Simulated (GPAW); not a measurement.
Consider Sn on a Se site (antisite) in SnSe.

```
Sn Se
1.0
     0.00000    6.02000    6.02000
     6.02000    0.00000    6.02000
     6.02000    6.02000    0.00000
Sn Se
9 7
Direct
  0.00039 0.99879 0.00112
  0.99706 0.00067 0.50329
  0.00132 0.49698 0.00191
  0.50254 0.00421 0.99861
  0.00096 0.50110 0.49935
  0.49881 0.00071 0.50128
  0.49420 0.49976 0.00568
  0.49961 0.50164 0.49885
  0.24838 0.24781 0.25242
  0.25008 0.24995 0.75009
  0.24984 0.74943 0.25033
  0.74968 0.24997 0.25034
  0.24977 0.74983 0.75048
  0.74990 0.24941 0.75025
  0.75009 0.74996 0.24993
  0.74920 0.74926 0.75157
```

Absorber: atom 2, with 1 Se at 2.98 Å, 1 Sn at 3.00 Å, 3 Se at 3.01 Å and 1 Se at 3.04 Å (octahedral; 3.0 Å from the defect atom). Method: GPAW, LDA, excited-electron core hole (neutral cell), 16-atom cell with 8.5 Å between holes, 3×3×3 k points, dipole transitions, Gaussian full width 8.49 eV.

What does the Sn K edge look like?

Main maxima up to 22 eV above the zero (height): 3.0 eV (1.36). A K edge sees empty p states on the absorber. 

The Sn K spectrum (energy from the lowest empty level; intensity scaled to a mean of 1 over the first 20 eV):

| E (eV) | isotropic | ε ∥ x | ε ∥ z |
| --- | --- | --- | --- |
| -2.00 | 0.69 | 0.76 | 0.54 |
| -1.25 | 0.84 | 0.93 | 0.67 |
| -0.50 | 0.99 | 1.08 | 0.80 |
| 0.25 | 1.13 | 1.22 | 0.93 |
| 1.00 | 1.24 | 1.33 | 1.05 |
| 1.75 | 1.32 | 1.40 | 1.15 |
| 2.50 | 1.36 | 1.43 | 1.22 |
| 3.25 | 1.36 | 1.41 | 1.26 |
| 4.00 | 1.33 | 1.36 | 1.27 |
| 4.75 | 1.28 | 1.29 | 1.26 |
| 5.50 | 1.21 | 1.20 | 1.22 |
| 6.25 | 1.13 | 1.11 | 1.18 |
| 7.00 | 1.05 | 1.02 | 1.12 |
| 7.75 | 0.98 | 0.95 | 1.06 |
| 8.50 | 0.93 | 0.89 | 1.00 |
| 9.25 | 0.88 | 0.85 | 0.95 |
| 10.00 | 0.85 | 0.83 | 0.91 |
| 10.75 | 0.83 | 0.82 | 0.87 |
| 11.50 | 0.82 | 0.82 | 0.84 |
| 12.25 | 0.82 | 0.82 | 0.82 |
| 13.00 | 0.82 | 0.83 | 0.81 |
| 13.75 | 0.83 | 0.84 | 0.80 |
| 14.50 | 0.83 | 0.85 | 0.80 |
| 15.25 | 0.84 | 0.86 | 0.80 |
| 16.00 | 0.84 | 0.86 | 0.80 |
| 16.75 | 0.85 | 0.86 | 0.81 |
| 17.50 | 0.85 | 0.87 | 0.82 |
| 18.25 | 0.86 | 0.87 | 0.83 |
| 19.00 | 0.87 | 0.88 | 0.85 |
| 19.75 | 0.88 | 0.89 | 0.88 |
| 20.50 | 0.90 | 0.90 | 0.90 |
| 21.25 | 0.92 | 0.92 | 0.93 |
| 22.00 | 0.95 | 0.94 | 0.96 |
| 22.75 | 0.97 | 0.96 | 0.99 |
| 23.50 | 0.98 | 0.97 | 1.01 |
| 24.25 | 0.99 | 0.98 | 1.02 |
| 25.00 | 0.99 | 0.97 | 1.02 |
| 25.75 | 0.97 | 0.96 | 1.01 |

The script folds with a Gaussian, whereas the core hole's own line is a Lorentzian, so the onset is too steep and the first peak too high. The cell shows no gap over 0.35 eV; the host's own band filling, the defect's levels or the functional may be the cause. In so small a cell the defects form an ordered array, and no site is far from one.

Run times and hardware (GPAW, LDA, Sn9Se7, 16 atoms, k-mesh 3×3×3, cutoff 400 eV), all on 4 MPI ranks of Arm Neoverse V1, shared host:

| run | spectrum's k-mesh | empty bands | core hole | wall time |
| --- | --- | --- | --- | --- |
| SCF | – | – | – | 89 s |
| core-level spectrum | 3×3×3 | 204 | XCH | 6.7 min |

[Banner, clock and machine lines of the logs are left out without a mark of their own.]

[Logs are printed without paths, hosts, clocks, repeated set-up lines and the standing remarks that a program may print on its own settings, such as how far it seeks lower states.]

[Hosts, paths, dates, database ids (printed as entryN), source tags and the programs' standing remarks are cut or masked in the printed files.]

[Lists of maxima count a maximum above −3 eV only where it reaches 4 % of the highest in the window and stands out from its surroundings by 2 % of it (1.5 % where it reaches 55 %); shoulders and weaker maxima are passed over, and of the rest the first, up to two pre-edge ones and the few strongest are named.]
